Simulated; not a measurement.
# From PBE to G0W0: SnS2 (layers cut from the bulk crystal), part 2 of 2

How far does one-shot GW move the PBE gap of SnS2 (layers cut from the bulk crystal)?

PBE, then G0W0 on it, plane waves, PAW. Known limits of the many-body steps: finite bands, screening cutoff and k mesh; no spin-orbit coupling in G0W0; screening cutoff under 40 eV in some runs.

So far. Step 3 (Bands along the symmetry lines): Over mesh and path the gap is 1.449 eV, from k = (0.150, 0.000, 0.000) to k = (0.500, 0.000, 0.000). The least direct gap found is 1.669 eV, at k = (0.500, 0.000, 0.000).

## 4. One-shot GW

G0W0 replaces the xc potential by a self-energy built once from the orbitals of the start. Levels are corrected in the window of bands that the input names, at points of the mesh.

This step: G0W0 on PBE, plane waves, PAW; PAW set soft_1.

Input file input.yaml:

```yaml
crystal:
  lattice:
    - [3.6674883422, 0.0, 0.0]
    - [-1.8337441711, 3.1761380724, 0.0]
    - [0.0, 0.0, 40.8]
  atoms:
    - { symbol: S, position: [0.0, 0.0, 0.3920838317] }
    - { symbol: Sn, position: [0.3333333333, 0.6666666667, 0.4284140524] }
    - { symbol: S, position: [0.6666666667, 0.3333333333, 0.4646837658] }
    - { symbol: S, position: [0.0, 0.0, 0.535339568] }
    - { symbol: Sn, position: [0.6666666667, 0.3333333333, 0.5716199802] }
    - { symbol: S, position: [0.3333333333, 0.6666666667, 0.6079161683] }
  periodic: [true, true, false]
kpoints:
  mp_grid: { grid: [6, 6, 1] }
hamiltonian:
  xc: pbe
  pseudopotentials: { kind: paw, paw: { folder: soft_1 } }
scf:
  occupations: { method: fixed }
  convergence: { dr2_threshold: 1.0e-10 }
gw:
  n_empty_bands: 565
  ecut_chi: 65.0
  qp_bands: [v2, c2]
  qp_kpoints: band_edges
  screening: { model: contour_deformation }
```

Launch:

```console
dft run input.yaml --threads 4 --pin off --max-ram 17510MiB --backend cpu --events-out ev --progress --plain --runs-dir out
```

Numbers of over 12 decimals in the logs are rounded to 6 here.

Output:

```text
[...]
Crystal: 6 atoms, lattice volume = 475.257 Å³
Basis set: ecut = 420 eV, 9257 PW (Γ)
Bands: 32, of which v1, the nominal top of the filled ones, is band 26 counted from 1 (25 counted from 0)
Symmetry: 6 space group operations
[...]
k-points: 7 of 36 (time reversal used)
[...]
SCF iter   1: F=—  HF=-15660.065693 eV  |F-HF|=—  |Δ(HF+E_count)|=         —  Δρ=2.17e-2  dr2=3.57e0  ethr=3.10e-3  ⟨swp⟩=7.7  Hψ=1218  notcnv=0  defer=28
[...]
SCF iter  16: F=-15659.035293 eV  HF=-15659.035293 eV  |F-HF|=9.09e-11  |Δ(HF+E_count)|=  8.00e-11  Δρ=3.70e-8  dr2=3.87e-11  ethr=1.00e-12  ⟨swp⟩=23.3  Hψ=1634  notcnv=0
SCF 1 converged in 16 iterations: F = -15659.035293 eV  dr2 = 3.87e-11
[...]
G₀W₀ screening: q 1/7
[... further progress lines ...]
SCF converged after 16 iterations
Free energy (F): -15659.035293 eV
[...]
Internal energy: -15659.035293 eV  (E = F + TS)
E sigma→0 (E₀):  -15659.035293 eV
Fermi energy:    -6.734352 eV
[...]
--- Band table (eV; the first three rows and the last of 7) ---
  k-point 0: bands = [... 22 lower, -6.9182, -6.9182, -6.8439, -6.8439, -4.5500, -3.8995, -2.9694, -2.8929, ... 2 higher]
  k-point 1: bands = [... 22 lower, -7.6797, -6.9444, -6.8564, -6.7344, -3.8744, -3.7867, -2.1228, -1.9652, ... 2 higher]
  k-point 2: bands = [... 22 lower, -7.4986, -7.0398, -7.0281, -6.8631, -4.7989, -4.5800, -1.9304, -1.7240, ... 2 higher]
  k-point 6: bands = [... 22 lower, -7.7165, -7.4669, -7.4453, -7.1525, -4.1314, -4.0791, -0.9762, -0.7153, ... 2 higher]
--- G₀W₀: contour deformation, 6 samples at zero and on the imaginary axis and 2 off it, 36 q-points, 565 empty bands' worth ---
  eigenvalues of the whole cell's RPA ε∞ on this k-mesh (on a slab, of 1 + 4πα/V) = 1.2323, 3.1547, 3.1547; static W/v taken at q = 0 is 0.478137
  gw.qp_kpoints: band_edges: 7 of 7 stored k-points solved, in 1 pass; an edge of the gap read off the rows below is read off those points alone
    ik  band        ε_KS         Σx   Σc(E_QP)       V_xc       Z   E_QP_lin       E_QP  E_QP is
     0    25     -6.8439   -18.2888     1.9665   -15.9491  0.7324    -7.2204    -7.2171  root
     0    26     -6.8439   -18.2888     1.9665   -15.9491  0.7324    -7.2204    -7.2171  root
     0    27     -4.5500   -11.6004    -3.0336   -15.3045  0.7752    -3.8723    -3.8795  root
     0    28     -3.8995   -11.8815    -3.2039   -15.8350  0.7644    -3.1382    -3.1499  root
     1    25     -6.8564   -18.1755     2.0172   -15.7718  0.7309    -7.2464    -7.2429  root
     1    26     -6.7344   -18.2549     1.9647   -15.9175  0.7336    -7.1101    -7.1071  root
     1    27     -3.8744   -11.7649    -3.2999   -15.8480  0.7552    -3.0770    -3.0911  root
     1    28     -3.7867   -11.7813    -3.3352   -15.9067  0.7534    -2.9816    -2.9967  root
     2    25     -7.0281   -17.9704     2.3136   -15.1880  0.7273    -7.5026    -7.4968  root
     2    26     -6.8631   -18.2113     2.0258   -15.7903  0.7314    -7.2619    -7.2583  root
     2    27     -4.7989   -10.7876    -3.0741   -14.5441  0.7649    -4.1086    -4.1166  root
     2    28     -4.5800   -10.7211    -3.1839   -14.6046  0.7631    -3.8708    -3.8804  root
     3    25     -7.1485   -18.0635     2.1484   -15.4873  0.7258    -7.5813    -7.5763  root
     3    26     -6.9535   -18.2038     2.0639   -15.7331  0.7300    -7.3643    -7.3603  root
     3    27     -5.2846   -10.6853    -2.8904   -14.2028  0.7677    -4.6517    -4.6575  root
     3    28     -5.0555   -10.7887    -2.9916   -14.4380  0.7658    -4.3906    -4.3978  root
     4    25     -7.2180   -17.7796     2.3110   -14.9888  0.7253    -7.7043    -7.6977  root
     4    26     -6.7773   -18.1726     2.2010   -15.5393  0.7306    -7.2140    -7.2096  root
     4    27     -3.9900   -11.7176    -3.2768   -15.7884  0.7506    -3.1811    -3.1960  root
     4    28     -3.8142   -11.7756    -3.3774   -15.9634  0.7472    -2.9854    -3.0038  root
     5    25     -7.1770   -17.8631     2.3177   -15.0692  0.7237    -7.6596    -7.6531  root
     5    26     -7.0161   -18.0275     2.2605   -15.3129  0.7269    -7.4756    -7.4701  root
     5    27     -4.4077   -11.3404    -3.1148   -15.1942  0.7559    -3.6577    -3.6688  root
     5    28     -4.2629   -11.3919    -3.2026   -15.3559  0.7531    -3.4886    -3.5015  root
     6    25     -7.4453   -17.6831     2.4147   -14.7670  0.7167    -7.9552    -7.9466  root
     6    26     -7.1525   -17.9363     2.2966   -15.1766  0.7242    -7.6216    -7.6156  root
     6    27     -4.1314   -11.1511    -3.2751   -15.1947  0.7518    -3.3495    -3.3630  root
     6    28     -4.0791   -11.3190    -3.3075   -15.4091  0.7492    -3.2817    -3.2966  root
```

It took 10 min on 4 threads of Arm Neoverse V1, shared host; peak memory 7.1 GiB.

This step gave:

```yaml
bands_summed: 591
plane_waves_in_the_screening_matrix: 599
q_points_in_the_mesh: 36
g0w0_gap_over_the_corrected_points: 2.450 eV
k_of_the_valence_top: 0, 0.1667, 0
k_of_the_conduction_bottom: 0, -0.5, 0
starting_gap_on_the_mesh: 1.450 eV
z_at_the_valence_top: 0.7336
z_at_the_conduction_bottom: 0.7677
least_direct_g0w0_gap_over_the_corrected_points: 2.703 eV
```

Over all 7 irreducible mesh points the G0W0 gap is 2.450 eV, from k = (0.000, 0.167, 0.000) to k = (0.000, -0.500, 0.000). The PBE gap of this run on the mesh is 1.450 eV. The two states that bound the G0W0 gap lie that far apart at the start, so the correction of the gap is 2.450 − 1.450 = +1.000 eV.

Labels follow the order of the start: v1 is the top filled band, c1 the lowest empty one; levels that stay degenerate share a row, the window can cut a multiplet, doubted levels are not marked in this list, bands outside the window were not corrected, and the list may be a part of the corrected levels. The levels before and after the correction (eV, zero at the valence-band top of each column):

|  | conduction bottom | valence top |
| --- | --- | --- |
| Kohn-Sham | 1.45 | 0.00 |
| G0W0 | 2.45 | 0.00 |

|  | level | occupation | energy (eV) |
| --- | --- | --- | --- |
| Kohn-Sham | (0 0.167 0) v2 | 2 | -0.122 |
| Kohn-Sham | (0 0.167 0) v1 | 2 | 0.000 |
| Kohn-Sham | (0 0.167 0) c1 | 0 | 2.860 |
| Kohn-Sham | (0 0.167 0) c2 | 0 | 2.948 |
| Kohn-Sham | (0 -0.5 0) v2 | 2 | -0.414 |
| Kohn-Sham | (0 -0.5 0) v1 | 2 | -0.219 |
| Kohn-Sham | (0 -0.5 0) c1 | 0 | 1.450 |
| Kohn-Sham | (0 -0.5 0) c2 | 0 | 1.679 |
| G0W0 | (0 0.167 0) v2 | 2 | -0.136 |
| G0W0 | (0 0.167 0) v1 | 2 | 0.000 |
| G0W0 | (0 0.167 0) c1 | 0 | 4.016 |
| G0W0 | (0 0.167 0) c2 | 0 | 4.110 |
| G0W0 | (0 -0.5 0) v2 | 2 | -0.469 |
| G0W0 | (0 -0.5 0) v1 | 2 | -0.253 |
| G0W0 | (0 -0.5 0) c1 | 0 | 2.450 |
| G0W0 | (0 -0.5 0) c2 | 0 | 2.709 |

The parts of the quasiparticle energy for the two states that bound the G0W0 gap, in eV on the run's own scale (QP = start + Σx + Σc − Vxc, with Σc at the quasiparticle energy):

| edge | k | band | start | Σx | Σc | Vxc | Z | QP |
| --- | --- | --- | --- | --- | --- | --- | --- | --- |
| valence top | (0.000, 0.167, 0.000) | 26 | −6.734 | −18.255 | 1.965 | −15.918 | 0.734 | −7.107 |
| conduction bottom | (0.000, -0.500, 0.000) | 27 | −5.285 | −10.685 | −2.890 | −14.203 | 0.768 | −4.657 |

## 5. Spin-orbit coupling

This run has two-component orbitals with spin-orbit coupling.

This step: DFT, PBE with spin-orbit coupling, plane waves, PAW; PAW set soft_1.

Edit input.yaml of step 4 so:

```diff
@@ -15,13 +15,25 @@
   mp_grid: { grid: [6, 6, 1] }
+  band_path:
+    path:
+      - [0.0, 0.0, 0.0]
+      - [0.5, 0.0, 0.0]
+      - [0.3333333333, 0.3333333333, 0.0]
+      - [0.15, 0.0, 0.0]
+    npoints: 1
 hamiltonian:
   xc: pbe
-  pseudopotentials: { kind: paw, paw: { folder: soft_1 } }
+  pseudopotentials: { kind: paw_fr, paw: { folder: soft_1 } }
 scf:
   occupations: { method: fixed }
-  convergence: { dr2_threshold: 1.0e-10 }
-gw:
-  n_empty_bands: 565
-  ecut_chi: 65.0
-  qp_bands: [v2, c2]
-  qp_kpoints: band_edges
-  screening: { model: contour_deformation }
+  n_extra_bands: 12
+magnetization:
+  noncollinear: true
+  spin_orbit: true
+output:
+  eigenvalues: true
+  forces: true
+  stress: true
+  write_density: true
+  write_potential: true
+  elf: true
+  volumetric_format: npy
```

Output:

```text
[...]
non-collinear run that drives no moment, with spin-orbit: no starting moment large enough to seed its density (crystal.atoms[].spin), no starting occupations that ask for one, no magnetisation constraint and no magnetic field, so the semilocal B_xc is pinned to zero
Crystal: 6 atoms, lattice volume = 475.257 Å³
Basis set: ecut = 420 eV, 9257 PW (Γ), exchange–correlation on 50×50×576 points (8 copies of the dense FFT grid, shifted against one another)
Bands: 64, of which v1, the nominal top of the filled ones, is band 52 counted from 1 (51 counted from 0)
Symmetry: 6 space group operations + 6 with time reversal
[...]
k-points: 7 of 36 (time reversal used)
Projection manifold: j_resolved (fully-relativistic pseudo-atomic orbitals)
[...]
SCF iter   1: F=—  HF=-15664.346268 eV  |F-HF|=—  |Δ(HF+E_count)|=         —  Δρ=2.18e-2  dr2=3.60e0  dr2_m=0.00e0 (ungated)  ethr=3.10e-3  |M|=0.00e0 ∫|m|=0.00e0 μB  |m|>n=0.0e0 m-floor=0.0e0 τ_xc=0.0e0  β_m=0.30  ⟨swp⟩=7.0  Hψ=2409  notcnv=0  defer=56
[...]
spin=Noncollinear: Resta preconditioning applied to the charge; magnetization (m_x, m_y, m_z) channels mix plain (no charge-response kernel on spin).
SCF iter   2: F=—  HF=-15663.486557 eV  |F-HF|=—  |Δ(HF+E_count)|=   8.60e-1  Δρ=1.24e-2  dr2=7.71e-1  dr2_m=0.00e0 (ungated)  ethr=3.10e-3  |M|=0.00e0 ∫|m|=0.00e0 μB  |m|>n=0.0e0 m-floor=0.0e0 τ_xc=0.0e0  β_m=0.41  ⟨swp⟩=3.9  Hψ=904  notcnv=0  defer=56
[...]
SCF iter  13: F=-15663.328908 eV  HF=-15663.328908 eV  |F-HF|=1.35e-9  |Δ(HF+E_count)|=   4.48e-8  Δρ=6.53e-7  dr2=3.55e-9  dr2_m=0.00e0 (ungated)  ethr=1.92e-10  |M|=0.00e0 ∫|m|=0.00e0 μB  |m|>n=0.0e0 m-floor=0.0e0 τ_xc=0.0e0  ⟨swp⟩=37.1  Hψ=6443  notcnv=0
SCF 1 converged in 13 iterations: F = -15663.328908 eV  dr2 = 3.55e-9
[...]
SCF converged after 13 iterations
Magnetization: |M| = 0.0000 μB,  M = (+0.0000, +0.0000, +0.0000) μB
Absolute magnetization: 0.0000 μB (∫|m|)
  site 0: m = (+0.0000, +0.0000, +0.0000) μB, |m| = 0.0000 μB  (R = 1.07 Å)
  site 1: m = (+0.0000, +0.0000, +0.0000) μB, |m| = 0.0000 μB  (R = 1.07 Å)
  site 2: m = (+0.0000, +0.0000, +0.0000) μB, |m| = 0.0000 μB  (R = 1.07 Å)
  site 3: m = (+0.0000, +0.0000, +0.0000) μB, |m| = 0.0000 μB  (R = 1.07 Å)
  site 4: m = (+0.0000, +0.0000, +0.0000) μB, |m| = 0.0000 μB  (R = 1.07 Å)
  site 5: m = (+0.0000, +0.0000, +0.0000) μB, |m| = 0.0000 μB  (R = 1.07 Å)
Free energy (F): -15663.328908 eV
[...]
Internal energy: -15663.328908 eV  (E = F + TS)
E sigma→0 (E₀):  -15663.328908 eV
Fermi energy:    -6.729645 eV
[...]
--- Forces (eV/Å), atoms counted from 1 ---
  atom   1  S      0.00000000    -0.00000000    -0.08523492
  atom   2  Sn    -0.00000000     0.00000000    -0.06536905
  atom   3  S      0.00000000     0.00000000    -0.02285536
  atom   4  S      0.00000000     0.00000000     0.02407058
  atom   5  Sn     0.00000000    -0.00000000     0.06491376
  atom   6  S      0.00000000    -0.00000000     0.08447910
  max |Σ_I F_I| component: 4.11e-6 eV/Å
--- 2D stress c σ (N/m, compression-positive) ---
        2.428740      -0.000000       0.000000
        0.000000       2.428740       0.000000
        0.000000       0.000000       0.000000
  P = ½ c Tr σ = 2.4287 N/m
--- Band table (eV; the first three rows and the last of 7) ---
  k-point 0: bands = [... 48 lower, -6.8650, -6.8650, -6.8187, -6.8187, -4.5443, -4.5443, -3.8941, -3.8941, ... 8 higher]
  k-point 1: bands = [... 48 lower, -6.8537, -6.8519, -6.7302, -6.7296, -3.8723, -3.8711, -3.7845, -3.7841, ... 8 higher]
  k-point 2: bands = [... 48 lower, -7.0301, -7.0179, -6.8589, -6.8580, -4.7958, -4.7937, -4.5782, -4.5752, ... 8 higher]
  k-point 6: bands = [... 48 lower, -7.4491, -7.4391, -7.1546, -7.1474, -4.1276, -4.1262, -4.0752, -4.0740, ... 8 higher]
```

Wall time 40 s (4 threads); peak memory 2.3 GiB.

This step gave:

```yaml
gap: 1.450 eV
valence_top_at: k = (0.150, 0.000, 0.000)
conduction_bottom_at: M
least_direct_gap: 1.671 eV
cell_height: 40.8 Å
thickness_between_outer_atoms: 8.806 Å
ionisation_potential_top_face: 6.719 eV
electron_affinity_top_face: 5.270 eV
```

Over mesh and listed points the gap is 1.450 eV, from k = (0.150, 0.000, 0.000) to k = (0.500, 0.000, 0.000). The least direct gap found is 1.671 eV, at k = (0.500, 0.000, 0.000). PBE+SOC against PBE: 1.450 − 1.449 = +0.001 eV, with the same mesh, set of files (read in its fully relativistic form for the spin-orbit run) and cutoff, and both edges at the same k points. The spin-orbit run sees mesh and listed points alone, so its gap is an upper bound: the coupling can move an edge off these points, the more so as this crystal has no centre of inversion, and the change over the zone, its sign included where it is small, is not known.

## 6. Side by side

Each gap is the least one over the points named; times are wall times on shared hosts, not benchmarks. A G0W0 time includes the run's own self-consistent start. Runs with listed points see these and the mesh alone, so an edge that moves elsewhere is missed. Rows marked * are further runs, not shown as steps, whose inputs differ from the G0W0 step on the same start in the columns given; solver thresholds can differ too. Symmetry makes (0.500, 0.000, 0.000) and (0.000, -0.500, 0.000) one point.

| level | mesh | files, cutoff | bands summed, screening | points | gap (eV) | valence top | conduction bottom | least direct gap (eV) | time |
| --- | --- | --- | --- | --- | --- | --- | --- | --- | --- |
| PBE | 6×6×1 | soft_1 PAW, 420 eV | - | mesh and path | 1.449 | (0.150, 0.000, 0.000) | (0.500, 0.000, 0.000) | 1.669 | 9.9 s |
| PBE+SOC | 6×6×1 | soft_1 PAW, 420 eV | - | mesh and listed points | 1.450 | (0.150, 0.000, 0.000) | (0.500, 0.000, 0.000) | 1.671 | 40 s |
| G0W0@PBE* | 6×6×1 | soft_1 PAW, 420 eV | 259, 36 eV | all 7 irreducible mesh points | 2.460 | (0.000, 0.167, 0.000) | (0.000, -0.500, 0.000) | 2.727 | 2 min |
| G0W0@PBE | 6×6×1 | soft_1 PAW, 420 eV | 591, 65 eV | all 7 irreducible mesh points | 2.450 | (0.000, 0.167, 0.000) | (0.000, -0.500, 0.000) | 2.703 | 10 min |

## 7. Results

* PBE gap over mesh and path: 1.449 eV, from k = (0.150, 0.000, 0.000) to k = (0.500, 0.000, 0.000)
* G0W0@PBE gap over all 7 irreducible mesh points: 2.450 eV, from k = (0.000, 0.167, 0.000) to k = (0.000, -0.500, 0.000)
* PBE+SOC gap over mesh and listed points: 1.450 eV
* GW settings: 6×6×1 mesh, 565 empty bands, screening to 65 eV, PAW set soft_1 files
* known limits: finite bands, screening cutoff and k mesh; no spin-orbit coupling in G0W0; screening cutoff under 40 eV in some runs

What this shows: Over all 7 irreducible mesh points the G0W0 gap is 2.450 eV, from k = (0.000, 0.167, 0.000) to k = (0.000, -0.500, 0.000). The PBE gap of this run on the mesh is 1.450 eV. The two states that bound the G0W0 gap lie that far apart at the start, so the correction of the gap is 2.450 − 1.450 = +1.000 eV. The valence state moves by −7.107 − (−6.734) = −0.373 eV and the conduction state by −4.657 − (−5.285) = +0.628 eV, on the run's own scale; with 259 bands the edge states move by −0.097 and +0.913 eV, so the split between the edges depends on the bands and cutoff. Over mesh and path, PBE puts the valence top at k = (0.150, 0.000, 0.000), where no G0W0 correction was computed. The G0W0 gap over the whole zone is therefore not known from this run; at its settings it can only be equal to or under the 2.450 eV found, and no correction is carried over from another point. For the start itself the gap is 1.449 eV over mesh and path and 1.450 eV on the mesh of the G0W0 run. From 259 bands and 36 eV to 591 bands and 65 eV the gap moves by 2.450 − 2.460 = −0.010 eV; bands and screening cutoff rise together, so their parts are not told apart. Two runs can't test a law of convergence, so the limit is not known. PBE+SOC against PBE: 1.450 − 1.449 = +0.001 eV, with the same mesh, set of files (read in its fully relativistic form for the spin-orbit run) and cutoff, and both edges at the same k points. The spin-orbit run sees mesh and listed points alone, so its gap is an upper bound: the coupling can move an edge off these points, the more so as this crystal has no centre of inversion, and the change over the zone, its sign included where it is small, is not known. What spin-orbit coupling does to the G0W0 levels was not computed, so no sum with the G0W0 gap is formed. The G0W0 runs are scalar-relativistic. No pair of G0W0 runs that differ in the mesh alone is shown (6×6×1 is a supercell whose nearest images lie 22 Å apart), so the error from the mesh is not known here. G0W0 is shown with one set of atomic data (soft_1 PAW), so the error from the files is not known here. A screening cutoff under 40 eV is crude: G0W0@PBE with 259 bands at 36 eV.

[Paths, hosts, dates, memory and timing lines, banners, echoed tables and standing remarks are left out of the program output.]

[Logs are printed without paths, hosts, clocks, repeated set-up lines and the standing remarks that a program may print on its own settings, such as how far it seeks lower states.]

[Runs of the session that timed out or met a known fault of the program may be left out.]

[Cells called generated may have been cut or substituted from an entry of the Crystallography Open Database or the Materials Project.]

[Hosts, paths, dates, database ids (printed as entryN), source tags and the programs' standing remarks are cut or masked in the printed files.]
